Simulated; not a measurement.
## Levels of the vacancy V_S in MgS (F-43m)

Aim: at which Fermi levels does V_S in MgS (F-43m) change its charge? The model is a cell of 32 host atoms with 1 S taken out.

Program: an electronic-structure code. Level of theory: place-levels on r2SCANh runs: charge-transition levels and formation energies with image-charge correction and potential alignment at the atomic sites. Results are calculated unless marked as measured.

In doubt: a hybrid run on one k-point (in some of the runs), which bears on gaps, levels and energies.

## (1) The structure

The cell holds 31 atoms: 16 Mg and 15 S. Its edges and angles: a = 9.807 Å, b = 9.807 Å, c = 9.807 Å, α = 109.5°, β = 109.5°, γ = 109.5°. It derives from MgS (space group F-43m). Nearest the centre at fractional (0.500, 0.500, 0.250): Mg7 at 2.45 Å, Mg16 at 2.45 Å, Mg11 at 2.45 Å, Mg10 at 2.45 Å, S29 at 4.00 Å, S28 at 4.00 Å, S30 at 4.00 Å, S31 at 4.00 Å.

Known beforehand: the electronic dielectric constant, 4.14, and the static one, 6.69, from a response run on this crystal (DFPT, PBEsol) at that run's own cell.

The cell's shortest repeat is 9.8 Å.

## (2) Charge states

A transition level is the Fermi level at which two charge states cost the same, so each charge needs its own total energy.

The cell holds 1 electron fewer than the neutral one, with a uniform background that keeps it neutral on the whole. The electron count is odd, so at least one spin is unpaired; this run locks the moment at 1 μB.

One of the inputs; charge, spin and start change from state to state.

Input file qp1_M1.ideal/input.yaml:

```yaml
crystal:
  lattice:
    - [-5.66195327, 5.66195327, -5.66195327]
    - [5.66195327, 5.66195327, 5.66195327]
    - [5.66195327, -5.66195327, -5.66195327]
  atoms:
    - { symbol: Mg, position: [0.0, 0.0, 0.0] }
    - { symbol: Mg, position: [0.0, 0.25, 0.75] }
    - { symbol: Mg, position: [0.0, 0.5, 0.5] }
    - { symbol: Mg, position: [0.0, 0.75, 0.25] }
    - { symbol: Mg, position: [0.25, 0.0, 0.75] }
    - { symbol: Mg, position: [0.25, 0.25, 0.5] }
    - { symbol: Mg, position: [0.25, 0.5, 0.25] }
    - { symbol: Mg, position: [0.25, 0.75, 0.0] }
    - { symbol: Mg, position: [0.5, 0.0, 0.5] }
    - { symbol: Mg, position: [0.5, 0.25, 0.25] }
    - { symbol: Mg, position: [0.5, 0.5, 0.0] }
    - { symbol: Mg, position: [0.5, 0.75, 0.75] }
    - { symbol: Mg, position: [0.75, 0.0, 0.25] }
    - { symbol: Mg, position: [0.75, 0.25, 0.0] }
    - { symbol: Mg, position: [0.75, 0.5, 0.75] }
    - { symbol: Mg, position: [0.75, 0.75, 0.5] }
    - { symbol: S, position: [0.0, 0.0, 0.25] }
    - { symbol: S, position: [0.0, 0.25, 0.0] }
    - { symbol: S, position: [0.0, 0.5, 0.75] }
    - { symbol: S, position: [0.0, 0.75, 0.5] }
    - { symbol: S, position: [0.25, 0.0, 0.0] }
    - { symbol: S, position: [0.25, 0.25, 0.75] }
    - { symbol: S, position: [0.25, 0.5, 0.5] }
    - { symbol: S, position: [0.25, 0.75, 0.25] }
    - { symbol: S, position: [0.5, 0.0, 0.75] }
    - { symbol: S, position: [0.5, 0.25, 0.5] }
    - { symbol: S, position: [0.5, 0.5, 0.25] }
    - { symbol: S, position: [0.5, 0.75, 0.0] }
    - { symbol: S, position: [0.75, 0.0, 0.5] }
    - { symbol: S, position: [0.75, 0.25, 0.25] }
    - { symbol: S, position: [0.75, 0.5, 0.0] }
    - { symbol: S, position: [0.75, 0.75, 0.75] }
  supercell: [1, 1, 1]
  defects: [{ vacancy: 26 }]
total_charge: 1
basis:
  ecutwfc: 500
  xc_grid: 2
hamiltonian:
  xc: r2scan
kpoints:
  mp_grid: { grid: [1, 1, 1] }
magnetization:
  spin_polarized: true
  initial_magnetization: 1
  spin_locking: { lock_magnetization: hard }
scf:
  occupations: { method: fermi_dirac, width: 0.01 }
  max_iter: 100
output:
  forces: true
  charged_corrections:
    epsilon: 4.14
    static_epsilon: 6.69
    defect_position: [0.5, 0.5, 0.25]
  eigenvalues: true
checkpoint:
  write: "../qp1_M1.ideal.run"
  compress: false
  write_wavefunctions: false
  write_every: 100000
```

The run is started by

```sh
> dft run input.yaml --threads 4 --pin off --max-ram 9420MiB --backend cpu --events-out ev --progress --plain --runs-dir out
```

Exact exchange opens the gap and lessens the self-interaction that spreads bound carriers; this run is a single point, since a relaxation would cost many times more.

The run of this state that the levels use, under r2SCANh:

Input file qp1_M1.hyb/input.yaml:

```yaml
crystal:
  checkpoint: "../qp1_M1.relax.run"
  host: checkpoint
total_charge: 1
basis:
  ecutwfc: 500
  xc_grid: 2
hamiltonian:
  xc: r2scanh
kpoints:
  mp_grid: { grid: [1, 1, 1] }
magnetization:
  spin_polarized: true
  initial_magnetization: 1
  spin_locking: { lock_magnetization: hard }
scf:
  occupations: { method: fixed }
  max_iter: 100
output:
  forces: true
  charged_corrections:
    epsilon: 4.14
    static_epsilon: 6.69
    defect_position: [0.5, 0.5, 0.25]
  eigenvalues: true
  eigenstates: { localisation: true }
  populations: true
  efg: {}
  write_density: true
  write_potential: true
  volumetric_format: npy
checkpoint:
  read: "../qp1_M1.relax.run"
  write: "../qp1_M1.hyb.run"
  compress: false
  write_wavefunctions: false
  write_every: 100000
```

First single points under r2SCAN at the zone centre alone; times on 4 threads of Arm Neoverse V2, shared host:

```
charge  moment (μB)  occupations    outcome   time
     0            0  fermi-dirac  converged  3.8 s
    +1            1  fermi-dirac  converged   12 s
    +2            0  fermi-dirac  converged  4.1 s
```

Relaxations under r2SCAN at the zone centre alone; times on 4 threads of Arm Neoverse V2, shared host:

```
charge  moment (μB)  occupations    outcome  steps  largest displacement against the far atoms (Å)  time
     0            0        fixed  converged      4                                            0.18  17 s
    +1            1        fixed  converged      4                                            0.16  44 s
    +2            0        fixed  converged      5                                            0.57  21 s
```

Single points under r2SCANh at the zone centre alone; times on 4 threads of Arm Neoverse V2, shared host:

```
charge  moment (μB)  occupations    outcome  time
     0            0        fixed  converged  29 s
    +1            1        fixed  converged  73 s
    +2            0        fixed  converged  28 s
```

Distances (Å) from the ideal centre to the nearest atoms after relaxation with r2SCAN:

```
charge  moment (μB)       1.       2.       3.       4.      5.      6.
     0            0  Mg 2.27  Mg 2.27  Mg 2.28  Mg 2.28  S 3.95  S 3.95
    +1            1  Mg 2.61  Mg 2.61  Mg 2.62  Mg 2.62  S 3.99  S 3.99
    +2            0  Mg 3.01  Mg 3.01  Mg 3.02  Mg 3.02  S 4.02  S 4.02
```

## (3) Placing the levels, r2SCAN, the zone centre alone

Input file levels.ideal.yaml:

```yaml
host:
  run: host.ideal.run
  levels_from: { run: edges.ideal.run }
states: [q0.ideal.run, qp1_M1.ideal.run, qp2.ideal.run]
chemical_potentials:
  S:
    energy: -905.805179
    dataset: "<sha256 of the dataset>"
```

The run is started by

```sh
> dft place-levels levels.ideal.yaml -- --threads 4 --pin off --max-ram 9420MiB
```

Numbers of over 12 decimals in the logs are rounded to 6 here.

What it wrote:

```text
(+2/+1) 0.286 eV beneath the valence edge (-0.932 eV without the band-filling correction), in the valence band; its two readings part by 0.011 eV
(+1/0) 1.526 eV above the valence edge, 2.615 eV under the conduction edge; its two readings part by 0.003 eV
formation energy of charge +2: +3.285 eV with the Fermi level at the valence edge
formation energy of charge +1: +2.999 eV with the Fermi level at the valence edge
formation energy of charge 0: +4.525 eV with the Fermi level at the valence edge
  edges by r2scan of host.levels_from (edges.ideal.run), its mesh sampled to repeats of 36.03 Å (the valence edge -0.028 eV and the conduction edge -0.015 eV from those of the host's own run), gap 4.141 eV; the host is sampled to repeats of 9.81 Å
[... the lines on each state left out ...]
```

It took 0.08 s on 4 threads of Arm Neoverse V2, shared host.

Under r2SCAN the gap is 4.14 eV, (+2/+1) -0.29 (outside the gap) (with band filling), (+1/0) 1.53 eV.

## (4) Another choice

The levels are placed again with one choice changed, to see how much they rest on it.

levels.ideal.try.yaml is levels.ideal.yaml with these lines changed:

```diff
+defect_position:
+  qp1_M1.ideal.run: [0.8, 0.8, 0.55]
+  qp2.ideal.run: [0.8, 0.8, 0.55]
```

The run is started by

```sh
> dft place-levels levels.ideal.try.yaml -- --threads 4 --pin off --max-ram 9420MiB
```

What it wrote:

```text
[...]
(+1/0) 1.567 eV above the valence edge, 2.574 eV under the conduction edge
formation energy of charge +2: +3.244 eV with the Fermi level at the valence edge
formation energy of charge +1: +2.958 eV with the Fermi level at the valence edge
formation energy of charge 0: +4.525 eV with the Fermi level at the valence edge
[...]
[... the lines on each state left out ...]
```

The job ended after 0.08 s (4 threads of Arm Neoverse V2, shared host).

The change: the charge placed away from the defect.

Levels in eV above the valence top; the changed ones are not the defect's:

```
           gap (eV)  (+2/+1)  (+1/0)
  changed      4.14    -0.29    1.57
as set up      4.14    -0.29    1.53
```

The largest shift is 0.04 eV, band-filling terms included.

## (5) place-levels, r2SCAN, the zone centre alone

Input file levels.relax.yaml:

```yaml
host:
  run: host.relax.run
  levels_from: { run: edges.relax.run }
states: [q0.relax.run, qp1_M1.relax.run, qp2.relax.run]
chemical_potentials:
  S:
    energy: -905.805179
    dataset: "<sha256 of the dataset>"
```

The run is started by

```sh
> dft place-levels levels.relax.yaml -- --threads 4 --pin off --max-ram 9420MiB
```

What it wrote:

```text
(+2/+1) 1.617 eV above the valence edge, 2.524 eV under the conduction edge
(+1/0) 1.815 eV above the valence edge, 2.326 eV under the conduction edge
formation energy of charge +2: +0.921 eV with the Fermi level at the valence edge
formation energy of charge +1: +2.537 eV with the Fermi level at the valence edge
formation energy of charge 0: +4.353 eV with the Fermi level at the valence edge
  edges by r2scan of host.levels_from (edges.relax.run), its mesh sampled to repeats of 36.03 Å (the valence edge -0.028 eV and the conduction edge -0.015 eV from those of the host's own run), gap 4.141 eV; the host is sampled to repeats of 9.81 Å
[... the lines on each state left out ...]
```

It took 0.09 s on 4 threads.

Under r2SCAN the gap is 4.14 eV, (+2/+1) 1.62, (+1/0) 1.82 eV.

## (6) Another choice

In this try the input is made faulty on purpose, to show what that does.

A choice is tested by changing it alone.

levels.relax.try.yaml is levels.relax.yaml with these lines changed:

```diff
+epsilon: 1.0001
+static_epsilon: 1.0001
```

The run is started by

```sh
> dft place-levels levels.relax.try.yaml -- --threads 4 --pin off --max-ram 9420MiB
```

What it wrote:

```text
[...]
(+1/0) 0.576 eV above the valence edge, 3.565 eV under the conduction edge
formation energy of charge +2: +4.725 eV with the Fermi level at the valence edge
formation energy of charge +1: +3.777 eV with the Fermi level at the valence edge
formation energy of charge 0: +4.353 eV with the Fermi level at the valence edge
[...]
[... the lines on each state left out ...]
```

It took 0.09 s on 4 threads of Arm Neoverse V2, shared host.

The change: no screening of the image charge.

Levels in eV above the valence top; the changed ones are not the defect's:

```
           gap (eV)  (+2/+1)  (+1/0)
  changed      4.14    -0.95    0.58
as set up      4.14     1.62    1.82
```

The largest shift is 2.56 eV, band-filling terms included.

## (7) Levels against the band edges, r2SCAN, one point at (¼, ¼, ¼)

The energy is taken again at one point at (¼, ¼, ¼), on the same structure.

qp1_M1.quarter/input.yaml, as its differences from qp1_M1.hyb/input.yaml of step 2:

```diff
@@ -8,5 +8,5 @@
 hamiltonian:
-  xc: r2scanh
+  xc: r2scan
 kpoints:
-  mp_grid: { grid: [1, 1, 1] }
+  mp_grid: { grid: [1, 1, 1], shift: [0.25, 0.25, 0.25] }
 magnetization:
@@ -33,3 +33,3 @@
   read: "../qp1_M1.relax.run"
-  write: "../qp1_M1.hyb.run"
+  write: "../qp1_M1.quarter.run"
   compress: false
```

Wall time 35 s (4 threads); peak memory 2 GiB; 2.3 min of CPU time.

Input file levels.quarter.yaml:

```yaml
host:
  run: host.quarter.run
  levels_from: { run: edges.quarter.run }
states: [q0.quarter.run, qp1_M1.quarter.run, qp2.quarter.run]
geometry_from:
  q0.quarter.run: q0.relax.run
  qp1_M1.quarter.run: qp1_M1.relax.run
  qp2.quarter.run: qp2.relax.run
chemical_potentials:
  S:
    energy: -905.805179
    dataset: "<sha256 of the dataset>"
```

The run is started by

```sh
> dft place-levels levels.quarter.yaml -- --threads 4 --pin off --max-ram 9420MiB
```

What it wrote:

```text
(+2/+1) 1.787 eV above the valence edge, 2.355 eV under the conduction edge
(+1/0) 2.033 eV above the valence edge, 2.108 eV under the conduction edge
formation energy of charge +2: +0.937 eV with the Fermi level at the valence edge
formation energy of charge +1: +2.723 eV with the Fermi level at the valence edge
formation energy of charge 0: +4.756 eV with the Fermi level at the valence edge
  edges by r2scan of host.levels_from (edges.quarter.run), its mesh sampled to repeats of 36.03 Å (the valence edge +0.165 eV and the conduction edge -1.512 eV from those of the host's own run), gap 4.141 eV; the host is sampled to repeats of 16.01 Å
[... the lines on each state left out ...]
```

It took 0.13 s on 4 threads.

Under r2SCAN the gap is 4.14 eV, (+2/+1) 1.79, (+1/0) 2.03 eV.

## (8) place-levels, r2SCAN, a 2×2×2 shifted mesh

The energy is taken again at a 2×2×2 shifted mesh, on the same structure.

Input file qp1_M1.mesh/input.yaml:

```yaml
crystal:
  checkpoint: "../qp1_M1.relax.run"
  host: checkpoint
total_charge: 1
basis:
  ecutwfc: 500
  xc_grid: 2
hamiltonian:
  xc: r2scan
kpoints:
  mp_grid: { grid: [2, 2, 2], shift: [0.5, 0.5, 0.5] }
magnetization:
  spin_polarized: true
  initial_magnetization: 1
  spin_locking: { lock_magnetization: hard }
scf:
  occupations: { method: fixed }
  max_iter: 100
output:
  forces: true
  charged_corrections:
    epsilon: 4.14
    static_epsilon: 6.69
    defect_position: [0.5, 0.5, 0.25]
  eigenvalues: true
checkpoint:
  read: "../qp1_M1.relax.run"
  write: "../qp1_M1.mesh.run"
  compress: false
  write_wavefunctions: false
  write_every: 100000
```

Wall time 83 s (4 threads); peak memory 3.3 GiB; 5.5 min of CPU time.

Input file levels.mesh.yaml:

```yaml
host:
  run: host.mesh.run
  levels_from: { run: edges.mesh.run }
states: [q0.mesh.run, qp1_M1.mesh.run, qp2.mesh.run]
geometry_from:
  q0.mesh.run: q0.relax.run
  qp1_M1.mesh.run: qp1_M1.relax.run
  qp2.mesh.run: qp2.relax.run
chemical_potentials:
  S:
    energy: -905.805179
    dataset: "<sha256 of the dataset>"
```

The run is started by

```sh
> dft place-levels levels.mesh.yaml -- --threads 4 --pin off --max-ram 9420MiB
```

What it wrote:

```text
(+2/+1) 1.810 eV above the valence edge, 2.332 eV under the conduction edge
(+1/0) 2.032 eV above the valence edge, 2.109 eV under the conduction edge
formation energy of charge +2: +0.989 eV with the Fermi level at the valence edge
formation energy of charge +1: +2.798 eV with the Fermi level at the valence edge
formation energy of charge 0: +4.830 eV with the Fermi level at the valence edge
  edges by r2scan of host.levels_from (edges.mesh.run), its mesh sampled to repeats of 36.03 Å (the valence edge +0.174 eV and the conduction edge -0.653 eV from those of the host's own run), gap 4.141 eV; the host is sampled to repeats of 22.65 Å
[... the lines on each state left out ...]
```

Wall time 0.13 s (4 threads).

Under r2SCAN the gap is 4.14 eV, (+2/+1) 1.81, (+1/0) 2.03 eV; the stage before (r2SCAN, at other k-points) gave a gap of 4.14 eV and levels within 0.02 eV of these.

## (9) Levels against the band edges, r2SCAN, a 2×2×2 Γ-centred mesh

The energy is taken again at a 2×2×2 Γ-centred mesh, on the same structure.

qp1_M1.mesh0/input.yaml, as its differences from qp1_M1.mesh/input.yaml of step 8:

```diff
@@ -10,3 +10,3 @@
 kpoints:
-  mp_grid: { grid: [2, 2, 2], shift: [0.5, 0.5, 0.5] }
+  mp_grid: { grid: [2, 2, 2] }
 magnetization:
@@ -27,3 +27,3 @@
   read: "../qp1_M1.relax.run"
-  write: "../qp1_M1.mesh.run"
+  write: "../qp1_M1.mesh0.run"
   compress: false
```

The job ended after 73 s (4 threads; peak memory 4 GiB; 4.8 min of CPU time).

Input file levels.mesh0.yaml:

```yaml
host:
  run: host.mesh0.run
  levels_from: { run: edges.mesh0.run }
states: [q0.mesh0.run, qp1_M1.mesh0.run, qp2.mesh0.run]
geometry_from:
  q0.mesh0.run: q0.relax.run
  qp1_M1.mesh0.run: qp1_M1.relax.run
  qp2.mesh0.run: qp2.relax.run
chemical_potentials:
  S:
    energy: -905.805179
    dataset: "<sha256 of the dataset>"
```

The run is started by

```sh
> dft place-levels levels.mesh0.yaml -- --threads 4 --pin off --max-ram 9420MiB
```

What it wrote:

```text
(+2/+1) 1.805 eV above the valence edge, 2.336 eV under the conduction edge
(+1/0) 2.028 eV above the valence edge, 2.113 eV under the conduction edge
formation energy of charge +2: +0.990 eV with the Fermi level at the valence edge
formation energy of charge +1: +2.795 eV with the Fermi level at the valence edge
formation energy of charge 0: +4.823 eV with the Fermi level at the valence edge
[...]
[... the lines on each state left out ...]
```

Elapsed: 0.13 s, on 4 threads.

Under r2SCAN the gap is 4.14 eV, (+2/+1) 1.80, (+1/0) 2.03 eV; the stage before (r2SCAN, at other k-points) gave a gap of 4.14 eV and levels within 0.00 eV of these.

## (10) Placing the levels, r2SCAN, a 3×3×3 Γ-centred mesh

The energy is taken again at a 3×3×3 Γ-centred mesh, on the same structure.

qp1_M1.mesh3/input.yaml, as its differences from qp1_M1.mesh0/input.yaml of step 9:

```diff
@@ -10,3 +10,3 @@
 kpoints:
-  mp_grid: { grid: [2, 2, 2] }
+  mp_grid: { grid: [3, 3, 3] }
 magnetization:
@@ -27,3 +27,3 @@
   read: "../qp1_M1.relax.run"
-  write: "../qp1_M1.mesh0.run"
+  write: "../qp1_M1.mesh3.run"
   compress: false
```

Wall time 4.5 min (4 threads); peak memory 4.8 GiB.

Input file levels.mesh3.yaml:

```yaml
host:
  run: host.mesh3.run
  levels_from: { run: edges.mesh3.run }
states: [q0.mesh3.run, qp1_M1.mesh3.run, qp2.mesh3.run]
geometry_from:
  q0.mesh3.run: q0.relax.run
  qp1_M1.mesh3.run: qp1_M1.relax.run
  qp2.mesh3.run: qp2.relax.run
chemical_potentials:
  S:
    energy: -905.805179
    dataset: "<sha256 of the dataset>"
```

The run is started by

```sh
> dft place-levels levels.mesh3.yaml -- --threads 4 --pin off --max-ram 9420MiB
```

What it wrote:

```text
(+2/+1) 1.807 eV above the valence edge, 2.334 eV under the conduction edge
(+1/0) 2.030 eV above the valence edge, 2.111 eV under the conduction edge
formation energy of charge +2: +0.989 eV with the Fermi level at the valence edge
formation energy of charge +1: +2.796 eV with the Fermi level at the valence edge
formation energy of charge 0: +4.826 eV with the Fermi level at the valence edge
[...]
[... the lines on each state left out ...]
```

The job ended after 0.14 s (4 threads).

Under r2SCAN the gap is 4.14 eV, (+2/+1) 1.81, (+1/0) 2.03 eV; the stage before (r2SCAN, at other k-points) gave a gap of 4.14 eV and levels within 0.00 eV of these.

[end of part 1 of 2]

[Logs are printed without paths, hosts, clocks, repeated set-up lines and the standing remarks that a program may print on its own settings, such as how far it seeks lower states.]

[Hosts, paths, dates, database ids (printed as entryN), source tags and the programs' standing remarks are cut or masked in the printed files.]

[Where a table of states has a column of steps, it counts the stored structures, which are thinned; the runs took as many ionic steps or more.]

[A defect's name tells the site on which it was built; relaxed atoms can leave that site.]

[For some hosts the program warned that the k-mesh of the response run may be too coarse for force constants and the static dielectric constant; such warnings are not shown here.]
